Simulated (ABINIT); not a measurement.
## Beyond one shot: LaWN3 (R3m)

How far does self-consistency move the gap of LaWN3 (R3m)?

Method: PBEsol and many-body steps on it, plane waves, in ABINIT 10.8.3.

### 1. The structure

Symmetry: R3m, No. 160, trigonal system. The conventional cell has a = 5.703 Å, b = 5.703 Å, c = 7.063 Å, α = 90.00°, β = 90.00°, γ = 120.00°. Nearest to La lie 12 N at 2.59 to 3.17 Å. Nearest to W lie 6 N at 1.89 to 2.19 Å. Nearest to N lie 2 W at 1.89 to 2.19 Å and 4 La at 2.59 to 3.17 Å. Farther neighbours and most contacts between anions are not listed.

The cell and positions are those that the Materials Project relaxed with its own functionals (PBE, PBE+U or r2SCAN), kept fixed. Spin-orbit coupling is left out unless a step names it.

### 2. Empty states on the mesh, 2×2×2 mesh, 69 bands

This step: ABINIT 10.8.3; DFT, PBEsol, plane waves, norm-conserving pseudopotentials.

The sums over transitions need many empty states on a uniform mesh; this step solves for them.

File run.abi:

```
acell 3*1.0 Angstrom
rprim 
  2.851274172693 1.646183911121 2.354208060912
  -2.851274172693 1.646183911121 2.354208060912
  -0.000000000000 -3.292367822292 2.354208060877
ntypat 3
znucl 57 74 7
natom 5
typat 1 2 3 3 3
xred 
  0.045418000000 0.045418000000 0.045418000000
  0.550814000000 0.550814000000 0.550814000000
  0.086918000000 0.595930000000 0.595930000000
  0.595930000000 0.595930000000 0.086918000000
  0.595930000000 0.086918000000 0.595930000000
pp_dirpath "pseudos"
pseudos "La.upf, W.upf, N.upf"
ecut 50
ngkpt 2 2 2
nshiftk 1
shiftk 0 0 0
kptopt 1
chksymbreak 0
iscf -2
irdden 1
istwfk *1
nband 69
nbdbuf 6
tolwfr 1e-09
nstep 60
prtvol 0
indata_prefix "in"
outdata_prefix "out"
tmpdata_prefix "tmp"
```

Run with:

```bash
$ OMP_NUM_THREADS=2 mpirun -n 4 abinit run.abi > log
```

Numbers of over 12 decimals in the logs are rounded to 6 here.

The log of the run:

```text
.Version 10.8.3 of ABINIT. v10.8.2 released Aug 2026.

 Symmetries : space group R3 m (#160); Bravais hR (rhombohedral)
[... echo of the input left out ...]
== DATASET  1 ==================================================================
-   mpi_nproc: 4, omp_nthreads: 2 (-1 if OMP is not activated)

--- !DatasetInfo
iteration_state: {dtset: 1, }
dimensions: {natom: 5, nkpt: 4, mband: 69, nsppol: 1, nspinor: 1, nspden: 1, mpw: 7604, }
cutoff_energies: {ecut:  50.0, pawecutdg:  -1.0, }
[...]
1.16242    1.20820    1.20820    1.27062    1.27062    1.27337    1.35732    1.38470
   1.38470    1.42332    1.42517    1.42517    1.43569    1.46621    1.46621    1.50904
   1.52448    1.52448    1.56724    1.56724    1.60726
 prteigrs : prtvol=0 or 1, do not print more k-points.

== END DATASET(S) ==============================================================
================================================================================

 -outvars: echo values of variables after computation  --------
            nband          69
             nkpt           4
          spgroup         160
 [... the other variables as echoed above ...]

 Calculation completed.
```

Wall time 42 s (4 MPI ranks of Intel Xeon Platinum 8375C at 2.90GHz (Ice Lake), shared host); peak memory 0.36 GiB.

Numbers from this step:

| Quantity | Value |
| --- | --- |
| gap | 0.8985 eV |
| k of the valence top | 0.5, 0.5, 0.5 |
| k of the conduction bottom | 0, 0, 0 |
| least direct gap | 2.232 eV |
| k points computed | 4 |
| lowest point of the top converged band, above the valence top | 28.47 eV |

On this mesh the gap is 0.899 eV.

The density comes from a self-consistent run that is not shown.

### 3. Screening, 2×2×2 mesh, 63 bands, screening to 106.1 eV

The RPA dielectric matrix is built and inverted for each q.

This step: RPA screening on PBEsol, plane waves, norm-conserving pseudopotentials.

Changes to run.abi since step 2:

```diff
@@ -23,10 +23,11 @@
 chksymbreak 0
-iscf -2
-irdden 1
 istwfk *1
-nband 69
-nbdbuf 6
-tolwfr 1e-09
-nstep 60
-prtvol 0
+occopt 1
+irdwfk 1
+optdriver 3
+nband 63
+ecuteps 3.9
+inclvkb 2
+awtr 1
+symchi 1
 indata_prefix "in"
```

Run with:

```bash
$ OMP_NUM_THREADS=1 mpirun -n 8 abinit run.abi > log
```

The log of the run:

```text
.Version 10.8.3 of ABINIT. v10.8.2 released Aug 2026.

 Symmetries : space group R3 m (#160); Bravais hR (rhombohedral)
[... echo of the input left out ...]
== DATASET  1 ==================================================================
-   mpi_nproc: 8, omp_nthreads: 1 (-1 if OMP is not activated)

--- !DatasetInfo
iteration_state: {dtset: 1, }
dimensions: {natom: 5, nkpt: 4, mband: 63, nsppol: 1, nspinor: 1, nspden: 1, mpw: 7604, }
cutoff_energies: {ecut:  50.0, pawecutdg:  -1.0, }
electrons: {nelect:   4.00000000E+01, charge:   0.00000000E+00, occopt:   1.00000000E+00, tsmear:   1.00000000E-02, }

 SCREENING: Calculation of the susceptibility and dielectric matrices

 Based on a program developped by R.W. Godby, V. Olevano, G. Onida, and L. Reining.
 Incorporated in ABINIT by V. Olevano, G.-M. Rignanese, and M. Torrent.
.Using double precision arithmetic ; gwpc =  8

[... cell and pseudopotentials left out ...]
--------------------------------------------------------------------------------

 ==== K-mesh for the wavefunctions ====
 Number of points in the irreducible wedge :     4
[... list of points left out ...]
 Together with  6 symmetry operations and time-reversal symmetry
 yields     8 points in the full Brillouin Zone.

 ==== Q-mesh for the screening function ====
 Number of points in the irreducible wedge :     4
[... list of points left out ...]
 Together with  6 symmetry operations and time-reversal symmetry
 yields     8 points in the full Brillouin Zone.

 setmesh: FFT mesh size selected  =    32x   32x   32
          total number of points  =        32768

 vcoul_init : cutoff-mode = AUXILIARY_FUNCTION
 q-points for optical limit:   1
     1)      0.000010    0.000020    0.000030

- screening: taking advantage of time-reversal symmetry
- Maximum band index for partially occupied states nbvw = 20
- Remaining bands to be divided among processors   nbcw = 43
- Number of bands treated by each node ~5

 Number of electrons calculated from density =   40.0000; Expected =   40.0000
 average of density, n =  0.089403
 r_s =    1.3874
 omega_plasma =   28.8423 [eV]

 calculating chi0 at frequencies [eV] :
  1    0.000000E+00    0.000000E+00
  2    0.000000E+00    2.884235E+01

--------------------------------------------------------------------------------
  q-point number  1        q = ( 0.000000, 0.000000, 0.000000) [r.l.u.]
--------------------------------------------------------------------------------
[... chi0 elements left out ...]
 For q-point:  0.000010 0.000020 0.000030
  dielectric constant =   9.5215
  dielectric constant without local fields =  10.7147

  Average fulfillment of the sum rule on Im[epsilon] for q-point    1 :     43.58  [%]
[... wings left out ...]
  q-point number  2        q = ( 0.500000, 0.000000, 0.000000) [r.l.u.]
--------------------------------------------------------------------------------
[... chi0 elements left out ...]
  Average fulfillment of the sum rule on Im[epsilon] for q-point    2 :     58.70  [%]

 [... 2 further q-points ...]
```

It took 16 s on 8 MPI ranks; peak memory 1.5 GiB; 1.8 min of CPU time.

This step gave:

* ε∞ with local fields, on this mesh, along the program's q direction: 9.521
* the same without local fields: 10.71
* plasma frequency: 28.84 eV
* plane waves in the screening matrix: 171

Local fields lower ε∞ by 11 %. On a Γ-centred mesh this coarse the value itself is usually too large, while a short band sum pulls it down.

### 4. G0W0

The self-energy is evaluated for the states that the input lists, and the levels follow from it, in one-shot runs by the linearised quasiparticle equation.

This step: G0W0 on PBEsol, plane waves, norm-conserving pseudopotentials.

Changes to run.abi since step 3:

```diff
@@ -26,8 +26,17 @@
 irdwfk 1
-optdriver 3
+optdriver 4
 nband 63
+gwcalctyp 0
+ecutsigx 50
+symsigma 1
+nkptgw 2
+kptgw 
+  0.5000000000 0.5000000000 0.5000000000
+  0.0000000000 0.0000000000 0.0000000000
+bdgw 
+  18 22
+  19 22
 ecuteps 3.9
-inclvkb 2
-awtr 1
-symchi 1
+irdscr 1
+ppmodel 1
 indata_prefix "in"
```

The log of the run:

```text
.Version 10.8.3 of ABINIT. v10.8.2 released Aug 2026.

 Symmetries : space group R3 m (#160); Bravais hR (rhombohedral)
[... echo of the input left out ...]
== DATASET  1 ==================================================================
-   mpi_nproc: 8, omp_nthreads: 1 (-1 if OMP is not activated)

--- !DatasetInfo
iteration_state: {dtset: 1, }
dimensions: {natom: 5, nkpt: 4, mband: 63, nsppol: 1, nspinor: 1, nspden: 1, mpw: 7604, }
cutoff_energies: {ecut:  50.0, pawecutdg:  -1.0, }
electrons: {nelect:   4.00000000E+01, charge:   0.00000000E+00, occopt:   1.00000000E+00, tsmear:   1.00000000E-02, }

 SIGMA: Calculation of the GW corrections

 Based on a program developped by R.W. Godby, V. Olevano, G. Onida, and L. Reining.
 Incorporated in ABINIT by V. Olevano, G.-M. Rignanese, and M. Torrent.
.Using double precision arithmetic ; gwpc =  8

[... cell and pseudopotentials left out ...]
--------------------------------------------------------------------------------

 ==== K-mesh for the wavefunctions ====
 Number of points in the irreducible wedge :     4
[... list of points left out ...]
 Together with  6 symmetry operations and time-reversal symmetry
 yields     8 points in the full Brillouin Zone.

 ==== Q-mesh for screening function ====
 Number of points in the irreducible wedge :     4
[... list of points left out ...]
 Together with  6 symmetry operations and time-reversal symmetry
 yields     8 points in the full Brillouin Zone.

 vcoul_init : cutoff-mode = AUXILIARY_FUNCTION
 q-points for optical limit:   1
     1)      0.000010    0.000020    0.000030
 setmesh: FFT mesh size selected  =    50x   50x   50
          total number of points  =       125000

 Number of electrons calculated from density =   40.0000; Expected =   40.0000
 average of density, n =  0.089403
 r_s =    1.3874
 omega_plasma =   28.8423 [eV]

 === KS Band Gaps ===
  >>>> For spin  1
   Minimum direct gap =   2.2320 [eV], located at k-point      :   0.0000  0.0000  0.0000
   Fundamental gap    =   0.8986 [eV], Top of valence bands at :   0.5000  0.5000  0.5000
                                       Bottom of conduction at :   0.0000  0.0000  0.0000
 SIGMA fundamental parameters:
 PLASMON POLE MODEL  1
 number of plane-waves for SigmaX                 7551
 number of plane-waves for SigmaC and W            171
 number of plane-waves for wavefunctions          7551
 number of bands                                    63
 number of independent spin polarizations            1
 number of spinorial components                      1
 number of k-points in IBZ                           4
 number of q-points in IBZ                           4
 number of symmetry operations                       6
 number of k-points in BZ                            8
 number of q-points in BZ                            8
 number of frequencies for dSigma/dE                 9
 frequency step for dSigma/dE [eV]                0.25
 number of omega for Sigma on real axis              0
 max omega for Sigma on real axis  [eV]           0.00
 zcut for avoiding poles [eV]                     0.10

 EPSILON^-1 parameters (SCR file):
 dimension of the eps^-1 matrix on file            171
 dimension of the eps^-1 matrix used               171
 number of plane-waves for wavefunctions          7551
 number of bands                                    63
 number of q-points in IBZ                           4
 number of frequencies                               2
 number of real frequencies                          1
 number of imag frequencies                          1

 matrix elements of self-energy operator (all in [eV])

 Perturbative Calculation

--- !SelfEnergy_ee
iteration_state: {dtset: 1, }
kpoint     : [   0.500,    0.500,    0.500, ]
spin       : 1
KS_gap     :    2.760
QP_gap     :    5.349
Delta_QP_KS:    2.589
data: !SigmaeeData |
     Band     E0 <VxcDFT>   SigX SigC(E0)      Z dSigC/dE  Sig(E)    E-E0       E
       18  10.319 -16.750 -18.945   3.392   0.775  -0.290 -15.822   0.928  11.247
       19  10.319 -16.750 -18.945   3.392   0.775  -0.290 -15.822   0.928  11.247
       20  10.638 -16.883 -18.957   3.322   0.775  -0.291 -15.916   0.967  11.605
       21  13.398 -15.923  -4.291  -7.032   0.773  -0.293 -12.366   3.556  16.954
       22  13.398 -15.923  -4.291  -7.032   0.773  -0.293 -12.366   3.556  16.954

--- !SelfEnergy_ee
iteration_state: {dtset: 1, }
kpoint     : [   0.000,    0.000,    0.000, ]
spin       : 1
KS_gap     :    2.232
QP_gap     :    2.956
Delta_QP_KS:    0.724
data: !SigmaeeData |
     Band     E0 <VxcDFT>   SigX SigC(E0)      Z dSigC/dE  Sig(E)    E-E0       E
       19   9.305 -17.085 -19.616   3.665   0.785  -0.274 -16.195   0.890  10.195
       20   9.305 -17.085 -19.616   3.665   0.785  -0.274 -16.195   0.890  10.195
       21  11.537 -16.158 -11.646  -2.494   0.800  -0.250 -14.543   1.614  13.151
       22  11.537 -16.158 -11.646  -2.494   0.800  -0.250 -14.543   1.614  13.151

== END DATASET(S) ==============================================================
================================================================================

 -outvars: echo values of variables after computation  --------
           etotal      0.0000000000E+00
            nband          63
             nkpt           4
          spgroup         160
 [... the other variables as echoed above ...]

 Calculation completed.
```

Wall time 7.2 s (8 MPI ranks); peak memory 0.97 GiB.

Numbers from this step:

- G0W0 gap on the points computed: 1.546 eV
- starting gap on the mesh: 0.8985 eV
- k of the valence top: 0.5, 0.5, 0.5
- k of the conduction bottom: 0, 0, 0
- Z at the valence top: 0.775
- Z at the conduction bottom: 0.8
- least direct G0W0 gap on the computed points: 2.956 eV

The gap on the mesh goes from 0.90 eV to 1.55 eV, a correction of +0.65 eV.

### 5. evGW0, cycle 1

This step: evGW0 on PBEsol, plane waves, norm-conserving pseudopotentials.

Changes to run.abi since step 4:

```diff
@@ -28,12 +28,16 @@
 nband 63
-gwcalctyp 0
+gwcalctyp 10
 ecutsigx 50
 symsigma 1
-nkptgw 2
+nkptgw 4
 kptgw 
+  0.0000000000 0.0000000000 0.0000000000
+  0.5000000000 0.0000000000 0.0000000000
+  0.5000000000 0.5000000000 0.0000000000
   0.5000000000 0.5000000000 0.5000000000
-  0.0000000000 0.0000000000 0.0000000000
 bdgw 
-  18 22
-  19 22
+  12 26
+  12 26
+  12 26
+  12 26
 ecuteps 3.9
```

The log of the run:

```text
.Version 10.8.3 of ABINIT. v10.8.2 released Aug 2026.

 Symmetries : space group R3 m (#160); Bravais hR (rhombohedral)
[... echo of the input left out ...]
== DATASET  1 ==================================================================
-   mpi_nproc: 8, omp_nthreads: 1 (-1 if OMP is not activated)

--- !DatasetInfo
iteration_state: {dtset: 1, }
dimensions: {natom: 5, nkpt: 4, mband: 63, nsppol: 1, nspinor: 1, nspden: 1, mpw: 7604, }
cutoff_energies: {ecut:  50.0, pawecutdg:  -1.0, }
electrons: {nelect:   4.00000000E+01, charge:   0.00000000E+00, occopt:   1.00000000E+00, tsmear:   1.00000000E-02, }

 SIGMA: Calculation of the GW corrections

 Based on a program developped by R.W. Godby, V. Olevano, G. Onida, and L. Reining.
 Incorporated in ABINIT by V. Olevano, G.-M. Rignanese, and M. Torrent.
.Using double precision arithmetic ; gwpc =  8

[... cell and pseudopotentials left out ...]
--------------------------------------------------------------------------------

 ==== K-mesh for the wavefunctions ====
 Number of points in the irreducible wedge :     4
[... list of points left out ...]
 Together with  6 symmetry operations and time-reversal symmetry
 yields     8 points in the full Brillouin Zone.

 ==== Q-mesh for screening function ====
 Number of points in the irreducible wedge :     4
[... list of points left out ...]
 Together with  6 symmetry operations and time-reversal symmetry
 yields     8 points in the full Brillouin Zone.

 vcoul_init : cutoff-mode = AUXILIARY_FUNCTION
 q-points for optical limit:   1
     1)      0.000010    0.000020    0.000030
 setmesh: FFT mesh size selected  =    50x   50x   50
          total number of points  =       125000

 Number of electrons calculated from density =   40.0000; Expected =   40.0000
[...]
--- !SelfEnergy_ee
iteration_state: {dtset: 1, }
kpoint     : [   0.500,    0.500,    0.000, ]
spin       : 1
KS_gap     :    2.842
QP_gap     :    3.946
Delta_QP_KS:    1.104
data: !SigmaeeData |
     Band     E_DFT   <VxcDFT>   E(N-1)  <Hhartree>   SigX  SigC[E(N-1)]    Z     dSigC/dE  Sig[E(N)]  DeltaE  E(N)_pert E(N)_diago
[...]
--- !SelfEnergy_ee
iteration_state: {dtset: 1, }
kpoint     : [   0.500,    0.500,    0.500, ]
spin       : 1
KS_gap     :    2.760
QP_gap     :    5.349
Delta_QP_KS:    2.589
data: !SigmaeeData |
     Band     E_DFT   <VxcDFT>   E(N-1)  <Hhartree>   SigX  SigC[E(N-1)]    Z     dSigC/dE  Sig[E(N)]  DeltaE  E(N)_pert E(N)_diago
[...]
25    13.781   -15.699    13.781    29.480    -4.497    -6.806     0.775    -0.290   -12.292     3.407    17.188    18.177
       26    13.781   -15.699    13.781    29.480    -4.497    -6.806     0.775    -0.290   -12.292     3.407    17.188    18.408

 New Fermi energy :        4.674728E-01 Ha ,    1.272058E+01 eV

 === QP Band Gaps ===
  >>>> For spin  1
   Minimum direct gap =   3.1160 [eV], located at k-point      :   0.0000  0.0000  0.0000
   Fundamental gap    =   1.6680 [eV], Top of valence bands at :   0.5000  0.5000  0.5000
                                       Bottom of conduction at :   0.0000  0.0000  0.0000

 writing QP data on file : out_QPS

 Convergence of QP corrections
 >>>>> For spin  1 <<<<<
.  kptgw no:  1; Maximum DeltaE = (   0.614   0.001) for band index: 15
.  kptgw no:  2; Maximum DeltaE = (   0.453  -0.000) for band index: 15
.  kptgw no:  3; Maximum DeltaE = (   0.364  -0.001) for band index: 13
.  kptgw no:  4; Maximum DeltaE = (   0.771   0.001) for band index: 13

== END DATASET(S) ==============================================================
================================================================================

 -outvars: echo values of variables after computation  --------
           etotal      0.0000000000E+00
            nband          63
             nkpt           4
          spgroup         160
 [... the other variables as echoed above ...]

 Calculation completed.
```

Wall time 20 s (8 MPI ranks); peak memory 2.1 GiB.

This step gave:

| Property | Result |
| --- | --- |
| quasiparticle gap on the mesh | 1.668 eV |
| gap of the density functional on the mesh | 0.8985 eV |
| k of the valence top | 0.5, 0.5, 0.5 |
| k of the conduction bottom | 0, 0, 0 |
| Z at the valence top | 0.775 |
| Z at the conduction bottom | 0.8 |
| least direct quasiparticle gap on the computed points | 3.116 eV |

Against G0W0 in ABINIT (2×2×2 mesh, 63 bands, screening to 106.1 eV, Godby-Needs plasmon pole), the gap moves by +0.122 eV. This first cycle still uses the starting levels; it takes the full correction, at all points of the mesh, and its linearised value is 1.546 eV.

### 6. evGW0, cycle 2

The corrected levels of the last cycle go back in.

Changes to run.abi since step 5:

```diff
@@ -45,2 +45,3 @@
 ppmodel 1
+irdqps 1
 indata_prefix "in"
```

The log of the run:

```text
.Version 10.8.3 of ABINIT. v10.8.2 released Aug 2026.

 Symmetries : space group R3 m (#160); Bravais hR (rhombohedral)
[... echo of the input left out ...]
== DATASET  1 ==================================================================
-   mpi_nproc: 8, omp_nthreads: 1 (-1 if OMP is not activated)

--- !DatasetInfo
iteration_state: {dtset: 1, }
dimensions: {natom: 5, nkpt: 4, mband: 63, nsppol: 1, nspinor: 1, nspden: 1, mpw: 7604, }
cutoff_energies: {ecut:  50.0, pawecutdg:  -1.0, }
[...]
.  kptgw no:  2; Maximum DeltaE = (  -0.002   0.004) for band index: 14
.  kptgw no:  3; Maximum DeltaE = (   0.017   0.003) for band index: 15
.  kptgw no:  4; Maximum DeltaE = (  -0.453   0.002) for band index: 11

== END DATASET(S) ==============================================================
================================================================================

 -outvars: echo values of variables after computation  --------
           etotal      0.0000000000E+00
            nband          63
             nkpt           4
          spgroup         160
 [... the other variables as echoed above ...]

 Calculation completed.
```

Elapsed: 23 s, on 8 MPI ranks; peak memory 2.1 GiB; 2.4 min of CPU time.

Numbers from this step:

| Item | Value |
| --- | --- |
| quasiparticle gap on the mesh | 1.594 eV |
| gap of the density functional on the mesh | 0.8985 eV |
| k of the valence top | 0.5, 0.5, 0.5 |
| k of the conduction bottom | 0, 0, 0 |
| least direct quasiparticle gap on the computed points | 3.008 eV |

Against the cycle before, the gap moves by −0.074 eV.

[end of part 1 of 3]

[Paths, hosts, dates, memory and timing lines, banners, echoed tables and standing remarks are left out of the program output.]

[Logs are printed without paths, hosts, clocks, repeated set-up lines and the standing remarks that a program may print on its own settings, such as how far it seeks lower states.]

[Runs of the session that timed out or met a known fault of the program may be left out.]

[Hosts, paths, dates, database ids (printed as entryN), source tags and the programs' standing remarks are cut or masked in the printed files.]

[G0W0 gaps are taken among the corrected bands and points alone; a level outside them can change the order at an edge.]

[Where the unnamed code stands beside ABINIT at settings called matched, ABINIT's density can come from a denser mesh and the files from another edition; pairs whose starting gaps differed by over 0.03 eV were left out, so agreement reads better than it is.]
